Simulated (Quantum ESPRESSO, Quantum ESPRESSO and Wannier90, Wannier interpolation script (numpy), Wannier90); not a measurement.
# FePt: Hall response at cheaper and tighter settings

Aim: repeat the whole chain for FePt with tighter settings, and see what each step buys.

Calculated with Quantum ESPRESSO and Wannier90; PBE, plane waves, spinors with spin–orbit coupling; Wannier interpolation.

**What experiment says.** Anomalous Hall conductivity: 1267 S/cm in size; the part that does not scale with the conductivity (intrinsic and side jump) in epitaxial L1₀ films, from K. M. Seemann et al., arXiv:0811.1258 (2008).

## Step 1: The starting structure

It takes space group P4/mmm (No. 123, tetragonal). The conventional cell has a = 2.724 Å, b = 2.724 Å, c = 3.720 Å, α = 90.00°, β = 90.00°, γ = 90.00°. Nearest to Fe lie 8 Pt at 2.68 Å and 4 Fe at 2.72 Å. Pt has 8 Fe at 2.68 Å and 4 Pt at 2.72 Å nearest. Farther neighbours are not listed.

The cell is taken from the Crystallography Open Database. 

## Step 2: The state with spin–orbit coupling, Quantum ESPRESSO

Anomalous and spin Hall currents need spin–orbit coupling here, so the states are spinors from the start. The run fixes the density and the energy scale for the windows of the Wannier step. With the coupling on, the direction of the moments lowers the symmetry and decides which components may be finite.

Starting order: parallel moments, majority spin along (0.00, 0.00, 1.00).

scf.in

```
&control
  calculation = 'scf', prefix = 'w', outdir = './tmp', pseudo_dir = './pseudo'
/
&system
  ibrav = 0, nat = 2, ntyp = 2
  ecutwfc = 68
  occupations = 'smearing', smearing = 'fd', degauss = 0.003675
  nbnd = 55
  noncolin = .true., lspinorb = .true.
  starting_magnetization(1) = 0.262, angle1(1) = 0.0000, angle2(1) = 0.0000
/
&electrons
  conv_thr = 1e-09, mixing_beta = 0.4, mixing_mode = 'plain', electron_maxstep = 100
/
CELL_PARAMETERS angstrom
 2.72350000 0.00000000 0.00000000
 0.00000000 2.72350000 0.00000000
 0.00000000 0.00000000 3.72000000
ATOMIC_SPECIES
 Fe 1.0 Fe.upf
 Pt 1.0 Pt.upf
ATOMIC_POSITIONS crystal
 Fe 0.00000000 0.00000000 0.00000000
 Pt 0.50000000 0.50000000 0.50000000
K_POINTS automatic
 6 6 5 0 0 0
```

Started as:

```sh
$ OMP_NUM_THREADS=1 mpirun -n 8 pw.x -nk 8 -in scf.in > scf.out
```

Output:

```text
[excerpt: banner, timings and solver notes left out]
Program PWSCF v.7.5 starts
     bravais-lattice index     =            0
     lattice parameter (alat)  =       5.1467  a.u.
     unit-cell volume          =     186.2063 (a.u.)^3
     number of atoms/cell      =            2
     number of atomic types    =            2
     number of electrons       =        34.00
     number of Kohn-Sham states=           55
[...]
Called by *egterg:
     Called by h_psi:
                                        0.00s GPU  (     206 calls)
     General routines
     Parallel routines
=------------------------------------------------------------------------------=
   JOB DONE.
=------------------------------------------------------------------------------=
=------------------------------------------------------------------------------=
   JOB DONE.
=------------------------------------------------------------------------------=
[key lines of the parts left out:]
total magnetization       =    -0.00     0.00     3.37 Bohr mag/cell
!    total energy              =    -512.27789923 Ry
the Fermi energy is    20.7868 ev
convergence has been achieved in  13 iterations
```

Run time: 17 s. Hardware: 8 MPI ranks of Arm Neoverse V2, shared host.

Numbers from this step:

| Property | Result |
| --- | --- |
| Fermi energy | 20.79 eV |
| magnetization | 0, 0, 3.37 μB |
| absolute magnetization | 3.55 μB |

The run ends ferromagnetic, in the typed pattern.

## Step 3: States on the Wannier mesh

This interface needs every point of a uniform mesh, without symmetry, and many empty states for the outer window.

nscf.in

```
&control
  calculation = 'nscf', prefix = 'w', outdir = './tmp', pseudo_dir = './pseudo', verbosity = 'low'
/
&system
  ibrav = 0, nat = 2, ntyp = 2
  ecutwfc = 68
  occupations = 'smearing', smearing = 'fd', degauss = 0.003675
  nbnd = 90
  noncolin = .true., lspinorb = .true.
  starting_magnetization(1) = 0.262, angle1(1) = 0.0000, angle2(1) = 0.0000
  nosym = .true., noinv = .true.
/
&electrons
  conv_thr = 1e-09, mixing_beta = 0.4, mixing_mode = 'plain', electron_maxstep = 100, diago_full_acc = .true.
/
CELL_PARAMETERS angstrom
 2.72350000 0.00000000 0.00000000
 0.00000000 2.72350000 0.00000000
 0.00000000 0.00000000 3.72000000
ATOMIC_SPECIES
 Fe 1.0 Fe.upf
 Pt 1.0 Pt.upf
ATOMIC_POSITIONS crystal
 Fe 0.00000000 0.00000000 0.00000000
 Pt 0.50000000 0.50000000 0.50000000
K_POINTS crystal
48
 0.0000000000 0.0000000000 0.0000000000 0.02083333
 0.0000000000 0.0000000000 0.3333333333 0.02083333
 0.0000000000 0.0000000000 0.6666666667 0.02083333
 ... (the rest of the uniform mesh)
```

Started as:

```sh
$ OMP_NUM_THREADS=1 mpirun -n 8 pw.x -nk 8 -in nscf.in > nscf.out
```

Output:

```text
[excerpt: banner, timings and solver notes left out]
[banner, memory and clock lines left out]
     bravais-lattice index     =            0
     lattice parameter (alat)  =       5.1467  a.u.
     unit-cell volume          =     186.2063 (a.u.)^3
     number of atoms/cell      =            2
     number of atomic types    =            2
     number of electrons       =        34.00
     number of Kohn-Sham states=           90
     kinetic-energy cutoff     =      68.0000  Ry
     charge density cutoff     =     272.0000  Ry
[...]
45.2172  45.5851  45.8760  46.0191  49.0567  49.0677  49.3904  49.7465
    51.7901  51.9777  53.1978  53.5872  54.2167  54.5335  55.3378  55.5014
    56.1729  56.6441  58.6650  58.9226  59.2687  59.4666  61.9595  62.0273
    62.3171  62.3983  64.4311  64.6403  64.6809  65.2232  65.7118  66.0571
    68.0141  68.4309
     the Fermi energy is    20.9363 ev
     (compare with:    20.7868 eV, computed in scf)
     XML data file, pseudopotentials, collected wavefunctions
                                        0.00s GPU  (     197 calls)
                                        0.00s GPU  (     197 calls)
```

Run time: 31 s. Hardware: 8 MPI ranks; 4.1 min of CPU time.

## Step 4: Overlaps, projections and spin matrices

Overlaps between neighbouring points give spreads and the position operator; the spin matrices serve the spin current.

pw2wan.in

```
&inputpp
  outdir = './tmp', prefix = 'w', seedname = 'w'
  write_mmn = .true., write_amn = .true., write_spn = .true., spn_formatted = .true.
/
```

Started as:

```sh
$ OMP_NUM_THREADS=1 mpirun -n 8 pw2wannier90.x -in pw2wan.in > pw2wannier90.out
```

Output:

```text
[excerpt: banner, timings and solver notes left out]
[banner, memory and clock lines left out]
     Reading nscf_save data
     ./tmp/w.save/
     IMPORTANT: XC functional enforced from input :
     Exchange-correlation= PBE
                           (   1   4   3   4   0   0   0)
     Any further DFT definition will be discarded
     Please, verify this is what you really want
     Reading collected, re-writing distributed wavefunctions
      Spin CASE ( non-collinear )
  Wannier mode is: standalone
  -----------------
  *** Reading nnkp
  -----------------
[...]
0.000000    0.000000    0.000000  1  1  1    1.000000
[... cut ...]
  *** Compute  A projections
  Number of local k points =       48
  AMN calculated
  ---------------
  *** Compute  M
  ---------------
  Number of local k points =       48
  MMN calculated
  ------------------
  *** Compute  Spin
  ------------------
  Number of local k points =       48
  SPIN calculated
  *** Orbital terms are not computed
  *** SHC terms are not computed
  ----------------
  *** Write bands
  ----------------
  *** Plot info is not printed
  *** Parity info is not printed
  ------------
  *** Stop pp
  ------------
     Internal routines:
     Internal routines:
```

The job ended after 7.7 s (8 MPI ranks).

## Step 5: Wannier90

The subspace is chosen for smoothness across the zone with the frozen states kept; with no localisation steps the functions are the projections of the trial orbitals on that subspace.

w.win

```
num_wann = 36
num_bands = 74
exclude_bands = 1-16
dis_win_max = 65.86
dis_froz_max = 22.79
dis_num_iter = 40
dis_conv_tol = 1e-7
dis_mix_ratio = 0.8
num_iter = 0
conv_tol = 1e-6
conv_window = 4
num_print_cycles = 50
guiding_centres = true
spinors = true
spn_formatted = true
write_u_matrices = true
begin projections
f=0.000000,0.000000,0.000000:s;p;d
f=0.500000,0.500000,0.500000:s;p;d
end projections
begin unit_cell_cart
ang
 2.72350000 0.00000000 0.00000000
 0.00000000 2.72350000 0.00000000
 0.00000000 0.00000000 3.72000000
end unit_cell_cart
begin atoms_frac
Fe 0.00000000 0.00000000 0.00000000
Pt 0.50000000 0.50000000 0.50000000
end atoms_frac
mp_grid = 4 4 3
begin kpoints
 0.0000000000 0.0000000000 0.0000000000
 0.0000000000 0.0000000000 0.3333333333
 0.0000000000 0.0000000000 0.6666666667
 ... (the rest of the uniform mesh)
end kpoints
```

Started as:

```sh
$ OMP_NUM_THREADS=1 mpirun -n 8 wannier90.x w > wannier90.out
```

Output:

```text
[excerpt: banners, tables of k-points and intermediate centres left out]
                                    SYSTEM
                                    ------
                              Lattice Vectors (Ang)
                    a_1     2.723500   0.000000   0.000000
                    a_2     0.000000   2.723500   0.000000
                    a_3     0.000000   0.000000   3.720000
                   Unit Cell Volume:      27.59292  (Ang^3)
                        Reciprocal-Space Vectors (Ang^-1)
                    b_1     2.307026   0.000000   0.000000
[...]
 All done: wannier90 exiting
```

Wannier90's subspace iteration was stopped at its cap, which is common practice; the check of the interpolation is the first test of the model.

Read from the output:

```
gauge-invariant spread : 23.01 Å²
diagonal spread        : 5.10e-4 Å²
off-diagonal spread    : 17.24 Å²
total spread           : 40.25 Å²
```

Interpolated by postw90 (geninterp) along a path through the zone, the model misses the run's bands near the Fermi energy by 35 meV r.m.s. (328 meV at most).

## Step 6: Interpolation on dense meshes

Now the model is summed over the zone. Several meshes show the convergence; the finer ones use the symmetry of the state to skip equivalent points.

A script takes Wannier90's subspace and gauge as they are, with no iterations of its own, and reads the exact spin matrices. Pairs of states closer than 0.02 eV are damped in the spin and orbital sums (the key broadening serves the optics alone). Meshes are rounded to multiples of the Wannier mesh, and the results are averaged over the point group, which imposes its zeros and equalities. Vectors are given as (σ_yz, σ_zx, σ_xy). The axis is that of the majority spin, which the programs print as a positive magnetization (up less down electrons); the magnetic moment of electrons points against their spin, so papers that count along it give the other sign.

berry.in

```
seed = w
model = wannier90
reduce_mesh = true
fermi_energy = 20.78677
temperature = 300
threads = 8
electrons = 18
moments = -0.000 0.000 3.046  -0.000 0.000 0.394
meshes = 36 36 27  76 76 57  116 116 87
outer_window = 10.86 65.86
frozen_window = 10.86 22.79
broadening = 0.05
plane = -0.5 -0.0 -0.5  1 0 0  0 0 1
plane_points = 61
node_window = 0.2
node_mesh = 14
```

Started as:

```sh
$ python berry.py berry.in
```

Output:

```text
Wannier interpolation of Berry-phase quantities

 bands 74, functions 36, k-points 48 (4 4 3), neighbours 6
 states in the outer window: 68 to 73; frozen: 20 to 24
 subspace: Omega_I = 23.0106 A^2 [...]; least singular value of the projections 1.56e-01; [...]; share on the trial orbitals 0.9892
 total spread 40.2533 A^2
   n      centre (A)                     spread (A^2)
   1    0.0000    0.0000    0.0000     1.4736
   2    0.0000    0.0000    0.0000     1.5121
   3    0.0000    0.0000    0.0000     1.4915
   4    0.0000    0.0000    0.0000     1.6007
   5    0.0000    0.0000    0.0000     1.4750
   6    0.0000    0.0000    0.0000     1.5163
[...]
sums are averaged over 16 operations of the point group (8 with time reversal)
 Fermi level of the model for 18 electrons at 300 K: 20.7699 eV (-17 meV from the typed one)
 model ready after 6 s

 anomalous Hall conductivity at the Fermi level (S/cm)
   mesh            T = 0: yz          zx          xy    |  T: yz          zx          xy       seconds   points summed
   36   36   27          0.0         0.0      -855.0  |         0.0         0.0      -909.2      11.1     34992
   76   76   57          0.0         0.0      -864.1  |         0.0         0.0      -879.1       9.7     26400
  116  116   87          0.0         0.0      -858.6  |         0.0         0.0      -882.2      30.5     86400
 mesh 36 36 27: spin Hall z:xy x:yz y:zx     323.3     911.4     211.2; orbital    1499.6    1161.0    1157.5; Nernst   0.000   0.000  -0.116
 mesh 76 76 57: spin Hall z:xy x:yz y:zx     358.9     876.1     213.2; orbital    1503.9    1134.7    1148.8; Nernst   0.000   0.000  -0.447
 mesh 116 116 87: spin Hall z:xy x:yz y:zx     357.3     900.1     215.9; orbital    1502.4    1129.7    1154.3; Nernst   0.000   0.000  -0.407
 largest part removed by the averaging on the shifted mesh 36 36 27 (noise of model and mesh): ahc 6, shc 109, ohc 34

 at the Fermi level, T = 300 K: states below 18.000, density of states 1.289 /eV a cell
 anomalous Nernst conductivity yz zx xy (A/(m K)):     0.000     0.000    -0.407
 plasma energies xx yy zz (eV):    6.502    6.502    5.824
 spin moment of the model (muB):    0.000    0.000    3.340
 orbital moment about the atoms (muB):   0.0000   0.0000   0.1448
 spin Hall conductivity ((hbar/e) S/cm); rows current, columns field
   x         0.0        0.0        0.0
             0.0        0.0      900.1
             0.0     -215.9        0.0
   y         0.0        0.0     -900.1
             0.0        0.0        0.0
           215.9        0.0        0.0
   z         0.0      357.3        0.0
          -357.3        0.0        0.0
             0.0        0.0        0.0
 orbital (atom-centred) Hall conductivity ((hbar/e) S/cm); rows current, columns field
   x         0.0        0.0        0.0
             0.0        0.0     1129.7
             0.0    -1154.3        0.0
   y         0.0        0.0    -1129.7
             0.0        0.0        0.0
          1154.3        0.0        0.0
   z         0.0     1502.4        0.0
         -1502.4        0.0        0.0
             0.0        0.0        0.0
[...]
curvature map on 61 x 61 points: largest |Omega| x y z (A^2)       21.9        0.0       60.2

 touching points of neighbouring bands within 0.2 eV: 11 found (3 s; the search isn't exhaustive)
    k (fractional)              lower band  E-EF (eV)  Chern number
  -0.2575  -0.2575  -0.1361       18       0.185 line or unresolved
   0.4150   0.4150   0.3309       16      -0.188 line or unresolved
   0.2575   0.2575  -0.1361       18       0.185 line or unresolved
   0.2575   0.2575   0.1361       18       0.185 line or unresolved
  -0.4150  -0.4150   0.3309       16      -0.188 line or unresolved
  -0.2575  -0.2575   0.1361       18       0.185 line or unresolved
  -0.2575   0.2575  -0.1361       18       0.185 line or unresolved
   0.2575  -0.2575  -0.1361       18       0.185 line or unresolved
  -0.2575   0.2575   0.1361       18       0.185 line or unresolved
   0.2575  -0.2575   0.1361       18       0.185 line or unresolved
  -0.4150  -0.4150  -0.3309       16      -0.188 line or unresolved

 done after 64 s
```

Run time: 64 s. Hardware: 8 threads; peak memory 0.32 GiB.

The model follows the run's bands within 1.5 eV of the Fermi energy to 35 meV r.m.s. and 328 meV at worst, inside the 50 and 400 meV that were set as limits.

On the meshes from coarse to fine the Hall conductivity along the spin axis at 300 K reads -909, -879 and -882 S/cm. The last step changes it by under 1 %, so at the Fermi energy the sum has settled for this model.

On the meshes from coarse to fine the spin Hall component z:xy at 300 K reads 323, 359 and 357 (hbar/e) S/cm. The last step changes it by under 1 %, so at the Fermi energy the sum has settled for this model.

T = 300 K, mesh [116, 116, 87]. Anomalous Hall conductivity, xy against shift of the Fermi energy, zero at the neutral filling:

shift of the Fermi energy (eV), anomalous Hall conductivity, xy (S/cm) and a bar from the least value:
```
    -1.50      -1137 #########
    -1.40      -1219 ########
    -1.30      -1336 #######
    -1.20      -1261 ########
    -1.10      -1408 #######
    -1.00      -1694 ####
    -0.90      -1592 #####
    -0.80      -1931 ##
    -0.65      -2174 
    -0.55      -1862 ###
    -0.45      -1325 #######
    -0.35      -1180 #########
    -0.25      -1075 ##########
    -0.15       -982 ##########
    -0.05       -912 ###########
     0.00       -882 ###########
     0.05       -856 ###########
     0.15       -799 ############
     0.25       -717 #############
     0.35       -653 #############
     0.45       -356 ################
     0.55        110 ####################
     0.65        -78 ##################
     0.80        -85 ##################
     0.90       -299 ################
     1.00        -52 ##################
     1.10        756 #########################
     1.20       1275 ##############################
     1.30       1241 ##############################
     1.40       1118 #############################
     1.50        885 ###########################
```

T = 300 K, mesh [116, 116, 87]. The spin Hall conductivity, z:xy by shift of the Fermi energy, zero at the neutral filling:

| shift of the Fermi energy (eV) | spin Hall conductivity, z:xy ((hbar/e) S/cm) |
| --- | --- |
| -1.50 | 448 |
| -1.40 | 766 |
| -1.30 | 939 |
| -1.20 | 763 |
| -1.10 | 661 |
| -1.00 | 618 |
| -0.90 | 450 |
| -0.80 | 523 |
| -0.65 | 840 |
| -0.55 | 852 |
| -0.45 | 724 |
| -0.35 | 557 |
| -0.25 | 462 |
| -0.15 | 409 |
| -0.05 | 372 |
| 0.00 | 357 |
| 0.05 | 346 |
| 0.15 | 334 |
| 0.25 | 332 |
| 0.35 | 339 |
| 0.45 | 371 |
| 0.55 | 475 |
| 0.65 | 451 |
| 0.80 | 491 |
| 0.90 | 530 |
| 1.00 | 577 |
| 1.10 | 597 |
| 1.20 | 629 |
| 1.30 | 652 |
| 1.40 | 648 |
| 1.50 | 664 |

## Step 7: The state with spin–orbit coupling, Quantum ESPRESSO

The chain is run anew with the cutoff, the self-consistent mesh, the Wannier mesh and the top of the frozen window raised together, so their effects aren't told apart.

Starting order: parallel moments, majority spin along (0.00, 0.00, 1.00).

scf.in, as its differences from that of step 2:

```diff
@@ -5,3 +5,3 @@
   ibrav = 0, nat = 2, ntyp = 2
-  ecutwfc = 68
+  ecutwfc = 77
   occupations = 'smearing', smearing = 'fd', degauss = 0.003675
@@ -25,2 +25,2 @@
 K_POINTS automatic
- 6 6 5 0 0 0
+ 8 8 6 0 0 0
```

Started as:

```sh
$ OMP_NUM_THREADS=1 mpirun -n 8 pw.x -nk 8 -in scf.in > scf.out
```

Output:

```text
[excerpt: banner, timings and solver notes left out]
[banner, memory and clock lines left out]
     bravais-lattice index     =            0
     lattice parameter (alat)  =       5.1467  a.u.
     unit-cell volume          =     186.2063 (a.u.)^3
     number of atoms/cell      =            2
     number of atomic types    =            2
     number of electrons       =        34.00
[...]
xc contribution           =     -83.31219138 Ry
     ewald contribution        =    -368.97601571 Ry
     total magnetization       =     0.00    -0.00     3.36 Bohr mag/cell
     absolute magnetization    =     3.54 Bohr mag/cell
     convergence has been achieved in  12 iterations
     XML data file, charge density, pseudopotentials, collected wavefunctions
                                        0.00s GPU  (     353 calls)
                                        0.00s GPU  (     353 calls)
[key lines of the parts left out:]
!    total energy              =    -512.30973995 Ry
the Fermi energy is    20.6895 ev
```

The job ended after 33 s (8 MPI ranks).

Numbers from this step:

- Fermi energy: 20.69 eV
- magnetization: 0, 0, 3.36 μB
- absolute magnetization: 3.54 μB

The run ends ferromagnetic, in the typed pattern.

Against the run before, the free energy moves by -217 meV an atom.

(Part 1 of 2 ends here.)

[Logs and program files are shortened in this print: banners, set-up blocks, solver, clock and traceback lines can be left out without a mark of their own.]

[Logs are printed without paths, hosts, clocks, repeated set-up lines and the standing remarks that a program may print on its own settings, such as how far it seeks lower states.]

[Hosts, paths, dates, database ids (printed as entryN), source tags and the programs' standing remarks are cut or masked in the printed files.]

[Where a cell is said to come from a database of computed structures, the database is the Materials Project.]

[Lattice constants of own cells that a recipe calls measured were typed without a cited source.]
